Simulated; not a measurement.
**Charge state −1 of H_i (bond centre, by S) in CdS (F-43m)**

How does the lattice of CdS (F-43m) respond to H_i (bond centre, by S) at charge −1, and which states lie at the filling edge? The model is a cell of 54 host atoms with 1 H put in.

Main program and level: unnamed code; plane-wave PAW DFT, r2SCAN; relaxation and single points of a defect supercell at fixed charge in a uniform background.

### Step 1. Starting point

The cell holds 55 atoms: 27 Cd, 27 S and 1 H. Its edges and angles: a = 12.471 Å, b = 12.471 Å, c = 12.471 Å, α = 60.0°, β = 60.0°, γ = 60.0°. It derives from CdS (space group F-43m). Nearest the centre at fractional (0.292, 0.625, 0.625): H55 at 0.00 Å, Cd35 at 1.27 Å, S10 at 1.27 Å, S28 at 3.20 Å, S16 at 3.20 Å, S12 at 3.20 Å, Cd29 at 3.20 Å, Cd33 at 3.20 Å. The cell carries charge −1.

As a file:

```xyz
55
Lattice="0.0000 8.8180 8.8180 8.8180 0.0000 8.8180 8.8180 8.8180 0.0000" Properties=species:S:1:pos:R:3 pbc="T T T"
Cd    0.0000    0.0000    0.0000
S     4.4090    4.4090    4.4090
Cd    2.9393    2.9393    0.0000
S     7.3484    7.3484    4.4090
Cd    5.8787    5.8787    0.0000
S    10.2877   10.2877    4.4090
Cd    2.9393    0.0000    2.9393
S     7.3484    4.4090    7.3484
Cd    5.8787    2.9393    2.9393
S    10.2877    7.3484    7.3484
Cd    8.8180    5.8787    2.9393
S    13.2270   10.2877    7.3484
Cd    5.8787    0.0000    5.8787
S    10.2877    4.4090   10.2877
Cd    8.8180    2.9393    5.8787
S    13.2270    7.3484   10.2877
Cd   11.7574    5.8787    5.8787
S    16.1664   10.2877   10.2877
Cd    0.0000    2.9393    2.9393
S     4.4090    7.3484    7.3484
Cd    2.9393    5.8787    2.9393
S     7.3484   10.2877    7.3484
Cd    5.8787    8.8180    2.9393
S    10.2877   13.2270    7.3484
Cd    2.9393    2.9393    5.8787
S     7.3484    7.3484   10.2877
Cd    5.8787    5.8787    5.8787
S    10.2877   10.2877   10.2877
Cd    8.8180    8.8180    5.8787
S    13.2270   13.2270   10.2877
Cd    5.8787    2.9393    8.8180
S    10.2877    7.3484   13.2270
Cd    8.8180    5.8787    8.8180
S    13.2270   10.2877   13.2270
Cd   11.7574    8.8180    8.8180
S    16.1664   13.2270   13.2270
Cd    0.0000    5.8787    5.8787
S     4.4090   10.2877   10.2877
Cd    2.9393    8.8180    5.8787
S     7.3484   13.2270   10.2877
Cd    5.8787   11.7574    5.8787
S    10.2877   16.1664   10.2877
Cd    2.9393    5.8787    8.8180
S     7.3484   10.2877   13.2270
Cd    5.8787    8.8180    8.8180
S    10.2877   13.2270   13.2270
Cd    8.8180   11.7574    8.8180
S    13.2270   16.1664   13.2270
Cd    5.8787    5.8787   11.7574
S    10.2877   10.2877   16.1664
Cd    8.8180    8.8180   11.7574
S    13.2270   13.2270   16.1664
Cd   11.7574   11.7574   11.7574
S    16.1664   16.1664   16.1664
H    11.0225    8.0832    8.0832
```

Known beforehand: the electronic dielectric constant, 6.49, and the static one, 10.34, computed on the host (DFPT, PBEsol, on the r2SCAN cell), and a cell off the functional's own equilibrium shifts the ionic part.

The cell's shortest repeat is 12.5 Å.

### Step 2. Relaxation, r2SCAN

Random displacements of about 0.05 Å break the site symmetry at the start, so that the relaxation can reach a distorted minimum if there is one. Forces are taken at one point at (¼, ¼, ¼). The cell holds 1 electron more than the neutral one, with a uniform background that keeps it neutral on the whole.

Input file qm1.relax/input.yaml:

```yaml
crystal:
  lattice:
    - [0.0, 2.93934313, 2.93934313]
    - [2.93934313, 0.0, 2.93934313]
    - [2.93934313, 2.93934313, 0.0]
  atoms:
    - { symbol: Cd, position: [0.0, 0.0, 0.0] }
    - { symbol: S, position: [0.75, 0.75, 0.75] }
  supercell: [3, 3, 3]
  defects: [{ interstitial: { symbol: H, position: [0.291667, 0.625, 0.625] } }]
total_charge: -1
basis:
  ecutwfc: 500
  xc_grid: 2
hamiltonian:
  xc: r2scan
  pseudopotentials: { kind: paw, paw: { folder: soft_1 } }
kpoints:
  mp_grid: { grid: [1, 1, 1], shift: [0.25, 0.25, 0.25] }
scf:
  occupations: { method: fixed }
  max_iter: 60
output:
  forces: true
  charged_corrections: { epsilon: 6.49, static_epsilon: 10.34 }
relax:
  f_tol: 0.02
  max_steps: 80
  random_displacement: { amplitude: 0.05, seed: 8543 }
checkpoint:
  write: "../qm1.relax.run"
  compress: false
  write_wavefunctions: true
  write_every: 100000
```

Command:

```
dft run input.yaml --threads 4 --pin off --max-ram 15073MiB --backend cpu --events-out ev --progress --plain --runs-dir out
```

Numbers of over 12 decimals in the logs are rounded to 6 here.

The program printed:

```text
[... repeated set-up lines and file paths are left out, and long positions are rounded to six places ...]
Engine: dft, aarch64-unknown-linux-gnu
Pseudopotentials: kind: paw
Pseudopotential: Cd, paw, valence charge 20, recommended cutoff 500 eV (meta_gga), soft_1/Cd.paw
Pseudopotential: S, paw, valence charge 6, recommended cutoff 500 eV (meta_gga), soft_1/S.paw
Pseudopotential: H, paw, valence charge 1, recommended cutoff 500 eV (meta_gga), soft_1/H.paw
Functional definition: r2SCAN
  parameter k0 = 0.174
  parameter k1 = 0.065
  parameter a1 = 4.9479
  exchange = r2scan_x(k0 = k0, k1 = k1, a1 = a1)
  correlation = r2scan_c
Crystal: 55 atoms, lattice volume = 1371.338 Å³
Basis set: ecut = 500 eV, 34717 PW (Γ), exchange–correlation on 192×192×192 points (8 copies of the dense FFT grid, shifted against one another)
Bands: 423, of which v1, the nominal top of the filled ones, is band 352 counted from 1 (351 counted from 0)
Symmetry: 1 space group operations
k-points: 1
Non-local potential: Cd, projectors of the file, l = 0: 3, l = 1: 2, l = 2: 2, l = 3: 1
Non-local potential: S, projectors of the file, l = 0: 2, l = 1: 2, l = 2: 1
Non-local potential: H, projectors of the file, l = 0: 2, l = 1: 1
PAW form: soft (Blöchl's): semilocal exchange-correlation on the pseudo side does not see the compensation charge
PAW frozen core: Cd, regenerated for the run's functional (the file was generated under x = pbe(κ = 0.804, μ = 0.219515), c = pbe(β = 0.066725))
PAW frozen core: S, regenerated for the run's functional (the file was generated under x = pbe(κ = 0.804, μ = 0.219515), c = pbe(β = 0.066725))
PAW one-centre angular grid: Cd, 590 points (default); XC on 160 Gauss nodes
PAW one-centre angular grid: S, 302 points (default); XC on 160 Gauss nodes
PAW one-centre angular grid: H, 302 points (default); XC on 160 Gauss nodes
Initial density: superposition of atomic densities (chi_scale 0.1, normalization cell, long waves kept (reshape's long-wave potential 0.03 eV rms))
Initial wavefunctions: pseudopotential atomic-orbital guess
Functional: x = r2scan, c = r2scan; τ floored in thin density (d = 2e-4 eV/Å³)
iter 1 solved again at ethr=1.57e-3 eV; its pass at ethr=3.10e-3 eV (dr2=1.11e1 eV) is discarded
SCF iter   1: F=—  HF=-247743.270866 eV  |F-HF|=—  |Δ(HF+E_count)|=         —  Δρ=2.95e-2  dr2=1.10e1  dr2_τ=6.00e-1  ethr=1.57e-3  ⟨swp⟩=1.0  Hψ=1854  notcnv=0  defer=63
preconditioner: auto → Resta (q_TF=auto, 2.441 Å⁻¹)  ε∞=4.3  [insulator: Δε(μ)=1.170 eV  Ē_g=12.230 eV  n_scr=330 (ndim 8)  ℏωp=22.2 eV  f_vac=0.078  ε∞_Penn≈4.3]
SCF iter   2: F=—  HF=-247743.026008 eV  |F-HF|=—  |Δ(HF+E_count)|=   2.45e-1  Δρ=1.61e-2  dr2=3.01e0  dr2_τ=1.99e-1  ethr=1.57e-3  ⟨swp⟩=3.0  Hψ=580  notcnv=0  defer=69
SCF iter   3: F=—  HF=-247743.467587 eV  |F-HF|=—  |Δ(HF+E_count)|=   4.42e-1  Δρ=4.14e-3  dr2=2.13e-1  dr2_τ=6.60e-3  ethr=4.27e-4  ⟨swp⟩=3.0  Hψ=690  notcnv=0  defer=69
SCF iter   4: F=—  HF=-247743.483850 eV  |F-HF|=—  |Δ(HF+E_count)|=   1.63e-2  Δρ=1.03e-3  dr2=1.45e-2  dr2_τ=9.50e-4  ethr=3.03e-5  ⟨swp⟩=3.0  Hψ=607  notcnv=0  defer=69
SCF iter   5: F=—  HF=-247743.487923 eV  |F-HF|=—  |Δ(HF+E_count)|=   4.07e-3  Δρ=3.13e-4  dr2=1.56e-3  dr2_τ=9.03e-5  ethr=2.06e-6  ⟨swp⟩=2.0  Hψ=606  notcnv=0  defer=69
SCF iter   6: F=—  HF=-247743.488161 eV  |F-HF|=—  |Δ(HF+E_count)|=   2.39e-4  Δρ=7.32e-5  dr2=9.95e-5  dr2_τ=5.14e-6  ethr=2.22e-7  ⟨swp⟩=2.0  Hψ=775  notcnv=0  defer=69
SCF iter   7: F=-247743.488193 eV  HF=-247743.488196 eV  |F-HF|=2.67e-6  |Δ(HF+E_count)|=   3.49e-5  Δρ=2.49e-5  dr2=9.07e-6  dr2_τ=5.50e-7  ethr=1.42e-9  ⟨swp⟩=5.0  Hψ=1592  notcnv=0
SCF 1 converged in 7 iterations: F = -247743.488193 eV  dr2 = 9.07e-6
  greatest PAW one-centre occupation: 1.002 electrons in one spin orbital (limit 2), on the Cd atom at site 34 (counted from 0), in its partial waves of l = 0
relax step   1: F+E_penalty+E_count = -247743.48819349 eV  Δ(F+E_penalty+E_count) = +0.000e0 eV  max|allowed force component| = 8.326e0 eV/Å  Δτ_max = 0.0000 Å  (7 SCF iters, dr2 threshold 1.00e-5 eV, accepted)
[... the SCF cycles and remarks between the steps are left out from here to the last step ...]
relax step   2: F+E_penalty+E_count = -247746.15121157 eV  Δ(F+E_penalty+E_count) = -2.663e0 eV  max|allowed force component| = 3.146e0 eV/Å  Δτ_max = 0.1615 Å  (6 SCF iters, dr2 threshold 1.00e-4 eV, accepted)
relax step   3: F+E_penalty+E_count = -247746.99297493 eV  Δ(F+E_penalty+E_count) = -8.418e-1 eV  max|allowed force component| = 1.141e0 eV/Å  Δτ_max = 0.1848 Å  (6 SCF iters, dr2 threshold 1.00e-4 eV, accepted)
relax step   4: F+E_penalty+E_count = -247747.27626175 eV  Δ(F+E_penalty+E_count) = -2.833e-1 eV  max|allowed force component| = 3.851e-1 eV/Å  Δτ_max = 0.2000 Å  (6 SCF iters, dr2 threshold 1.00e-4 eV, accepted)
relax step   5: F+E_penalty+E_count = -247747.35182495 eV  Δ(F+E_penalty+E_count) = -7.556e-2 eV  max|allowed force component| = 2.847e-1 eV/Å  Δτ_max = 0.1937 Å  (6 SCF iters, dr2 threshold 1.69e-5 eV, accepted)
relax step   6: F+E_penalty+E_count = -247747.36195807 eV  Δ(F+E_penalty+E_count) = -1.013e-2 eV  max|allowed force component| = 4.899e-2 eV/Å  Δτ_max = 0.1197 Å  (6 SCF iters, dr2 threshold 9.23e-6 eV, accepted)
relax step   7: F+E_penalty+E_count = -247747.36283293 eV  Δ(F+E_penalty+E_count) = -8.749e-4 eV  max|allowed force component| = 1.033e-1 eV/Å  Δτ_max = 0.0614 Å  (7 SCF iters, accepted)
relax step   8: F+E_penalty+E_count = -247747.36465917 eV  Δ(F+E_penalty+E_count) = -1.826e-3 eV  max|allowed force component| = 1.205e-2 eV/Å  Δτ_max = 0.0314 Å  (5 SCF iters, dr2 threshold 6.67e-7 eV, accepted)
iter 1 solved again at ethr=4.76e-11 eV; its pass at ethr=3.10e-3 eV (dr2=3.35e-7 eV) is discarded
SCF iter   1: F=—  HF=-247747.364659 eV  |F-HF|=—  |Δ(HF+E_count)|=         —  Δρ=4.39e-6  dr2=3.35e-7  dr2_τ=2.11e-8  ethr=4.76e-11  ⟨swp⟩=1.0  Hψ=1105  notcnv=0  defer=62
SCF iter   2: F=—  HF=-247747.364659 eV  |F-HF|=—  |Δ(HF+E_count)|=   5.12e-8  Δρ=2.38e-6  dr2=1.27e-7  dr2_τ=3.47e-9  ethr=4.76e-11  ⟨swp⟩=2.0  Hψ=713  notcnv=0  defer=62
SCF iter   3: F=-247747.364659 eV  HF=-247747.364659 eV  |F-HF|=5.65e-9  |Δ(HF+E_count)|=   6.87e-8  Δρ=9.85e-7  dr2=2.26e-8  dr2_τ=9.35e-10  ethr=1.42e-11  ⟨swp⟩=4.0  Hψ=1375  notcnv=0
SCF 9 converged in 3 iterations: F = -247747.364659 eV  dr2 = 2.26e-8
relax step   9: F+E_penalty+E_count = -247747.36465926 eV  Δ(F+E_penalty+E_count) = -9.121e-8 eV  max|allowed force component| = 1.209e-2 eV/Å  Δτ_max = 0.0000 Å  (3 SCF iters, accepted)
NSCF: frozen V_eff on 1 k-points
the band table was solved once a step of the walk had ended and its energy, with any forces and stress, was formed, with the checks that follow a solve (1705 applications of the Hamiltonian). They found nothing against the state; [...]
iter 1 solved again at ethr=3.26e-12 eV; its pass at ethr=3.10e-3 eV (dr2=2.30e-8 eV) is discarded
SCF iter   1: F=—  HF=-247747.364659 eV  |F-HF|=—  |Δ(HF+E_count)|=         —  Δρ=9.85e-7  dr2=2.26e-8  dr2_τ=9.36e-10  ethr=3.26e-12  ⟨swp⟩=2.0  Hψ=1347  notcnv=0
SCF iter   2: F=-247747.364659 eV  HF=-247747.364659 eV  |F-HF|=4.02e-9  |Δ(HF+E_count)|=   4.63e-9  Δρ=5.97e-7  dr2=1.07e-8  dr2_τ=1.14e-10  ethr=3.21e-12  ⟨swp⟩=3.0  Hψ=1102  notcnv=0
SCF 10 converged in 2 iterations: F = -247747.364659 eV  dr2 = 1.07e-8
NSCF: frozen V_eff on 1 k-points
the band table was solved once a step of the walk had ended and its energy, with any forces and stress, was formed, with the checks that follow a solve (1191 applications of the Hamiltonian). They found nothing against the state; [...]
SCF converged after 2 iterations
Free energy (F): -247747.364659 eV
Harris-Foulkes:  -247747.364659 eV  (|F-HF|=4.02e-9)
Internal energy: -247747.364659 eV  (E = F + TS)
E sigma→0 (E₀):  -247747.364659 eV
Fermi energy:    8.273319 eV
--- Per-component energies (eV) ---
  E_band       = -14577.381327
  E_kinetic    = 14772.821538
  E_local      = -110502.480047  (includes V_loc(G=0)·N_el)
  E_nonlocal   = 4212.373226
  E_hartree    = 50310.503576
  E_xc         = -6297.159034
  E_vxc        = -8279.733060  (∫ρ·V_xc dr)
  E_paw        = -127951.823249  (= ΣΔE_a)
  E_vpaw       = -15918.476124  (= ΣTr[D̂ρ^β])
  E_aug_tail   = 0.000275  (compensation charges beyond the density's cutoff)
  E_vtau       = 517.105440  (kinetic-family band-sum trace: ∫τ·v_τ [+ j·A + Jᵃ·Aᵃ] dr)
  E_ewald      = -72273.388595
  E_core_change = -18.212349  (= ΣΔE_core)
  E_smearing   = -0.000000  (= −TS)
  E_closure    = -0.000000  (closes the sum)
  E_deformation_potential = -12.505988  (in the stress; not in F)
  Σ components = -247747.364659   (vs F -247747.364659, Δ=0.00e0)
--- Forces (eV/Å), atoms counted from 1 ---
  atom   1  Cd     0.00071311     0.00202349    -0.00132526
  atom   2  S     -0.00460054    -0.00370797     0.00044281
  [... 7 atoms left out ...]
  atom  10  S     -0.00077929     0.00082899     0.00055139
  [... 1 atom left out ...]
  atom  12  S      0.00077831    -0.00002866     0.01154754
  [... 3 atoms left out ...]
  atom  16  S      0.00313067     0.01097779     0.00441561
  atom  17  Cd     0.00335152    -0.00181902     0.00274141
  [... 10 atoms left out ...]
  atom  28  S      0.01210209     0.00241017    -0.00010914
  atom  29  Cd    -0.00016634    -0.00249660    -0.00625034
  [... 3 atoms left out ...]
  atom  33  Cd     0.00032961     0.00155708    -0.00312161
  [... 1 atom left out ...]
  atom  35  Cd     0.00292473    -0.00019820     0.00119993
  [... 15 atoms left out ...]
  atom  51  Cd    -0.00713662    -0.00155743     0.00447955
  [... 3 atoms left out ...]
  atom  55  H      0.00468897     0.00548616     0.00265514
  max |Σ_I F_I| component: 4.29e-4 eV/Å
--- Charged-cell corrections in eV (Makov–Payne, q = -1.000 e, ε = 10.340) ---
  F (periodic)     = -247747.364659  (uncorrected; the corrections below are reported, never added to it)
  E_corr1          = +0.181020  (monopole, q²α_M/2εL)
  F Makov-Payne    = -247747.183639  (F + E_corr1; no measured alignment; for a localised charge, not one spread in a band: unchecked)
  no potential alignment in this run, which stands beside a crystal: run the host's input off dft write-host-input, and read the two finished runs by dft place-levels (neither reads a slab, a wire or a sheet, whose cell leaves a vacuum)
--- Band table (eV) ---
  k-point 0: bands = ["-98.1965", "-97.8197", "-97.8193", "-97.8182", [... 415 left out ...] "13.9665", "13.9866", "14.0393", "14.0399"]
--- Relaxed structure (9 steps of the walk, 9 accepted, 0 SCFs on fresh bases) ---
  F+E_penalty+E_count = -247747.36465926 eV   max|allowed force component| = 1.209e-2 eV/Å
  atoms:
    - { symbol: Cd, position: [0.000287, 0.000507, 6.483343614278783e-5] }
    - { symbol: S, position: [0.249579, 0.249994, 0.250234] }
    [... 7 atoms left out ...]
    - { symbol: S, position: [0.238046, 0.571577, 0.570412] }
    [... 1 atom left out ...]
    - { symbol: S, position: [0.247053, 0.580183, 0.923417] }
    [... 3 atoms left out ...]
    - { symbol: S, position: [0.247387, 0.923013, 0.580271] }
    - { symbol: Cd, position: [-0.018204, 0.673243, 0.672383] }
    [... 10 atoms left out ...]
    - { symbol: S, position: [0.590190, 0.580320, 0.580025] }
    - { symbol: Cd, position: [0.340139, 0.315372, 0.672693] }
    [... 3 atoms left out ...]
    - { symbol: Cd, position: [0.339719, 0.673159, 0.314060] }
    [... 1 atom left out ...]
    - { symbol: Cd, position: [0.359186, 0.691887, 0.692446] }
    [... 15 atoms left out ...]
    - { symbol: Cd, position: [0.667681, 0.669581, 0.329130] }
    [... 3 atoms left out ...]
    - { symbol: H, position: [0.281993, 0.617136, 0.612966] }
```

The job ended after 5.7 min (4 threads of Arm Neoverse V2, shared host; peak memory 4.5 GiB).

Relaxation path:

| step | energy less that of the first step (eV) | largest force component (eV/Å) |
| --- | --- | --- |
| 1 | 0.0000 | 8.3260 |
| 2 | -2.6630 | 3.1459 |
| 3 | -3.5048 | 1.1413 |
| 4 | -3.7881 | 0.3851 |
| 5 | -3.8636 | 0.2847 |
| 6 | -3.8738 | 0.0490 |
| 7 | -3.8746 | 0.1033 |
| 8 | -3.8765 | 0.0120 |
| 9 | -3.8765 | 0.0121 |

The atoms that moved most (Å, from the sites as typed, ahead of the random displacement, the mean shift of all atoms taken out):

| atom | dx | dy | dz | length |
| --- | --- | --- | --- | --- |
| Cd35 | 0.453 | 0.457 | 0.449 | 0.784 |
| S10 | -0.215 | -0.217 | -0.211 | 0.371 |
| H55 | -0.172 | -0.189 | -0.156 | 0.300 |
| Cd33 | -0.110 | -0.112 | 0.112 | 0.192 |
| Cd17 | 0.111 | -0.108 | -0.104 | 0.187 |
| Cd29 | -0.102 | 0.115 | -0.100 | 0.184 |
| S12 | 0.035 | 0.036 | -0.056 | 0.075 |
| S28 | -0.053 | 0.033 | 0.032 | 0.070 |

The largest force component ends at 0.0121 eV/Å, within the tolerance of 0.02 eV/Å. The energy fell by 3.88 eV, counted from the randomly displaced start.

Neighbours of H55 at the end:

| atom | distance (Å) |
| --- | --- |
| S10 | 1.345 |
| Cd35 | 2.357 |
| Cd33 | 3.181 |
| Cd17 | 3.190 |
| Cd29 | 3.202 |
| S16 | 3.446 |
| S28 | 3.464 |
| S12 | 3.481 |

(Continued in part 2 of 2.)

[Logs are printed without paths, hosts, clocks, repeated set-up lines and the standing remarks that a program may print on its own settings, such as how far it seeks lower states.]

[Hosts, paths, dates, database ids (printed as entryN), source tags and the programs' standing remarks are cut or masked in the printed files.]

[A defect's name tells the site on which it was built; relaxed atoms can leave that site.]

[For some hosts the program warned that the k-mesh of the response run may be too coarse for force constants and the static dielectric constant; such warnings are not shown here.]
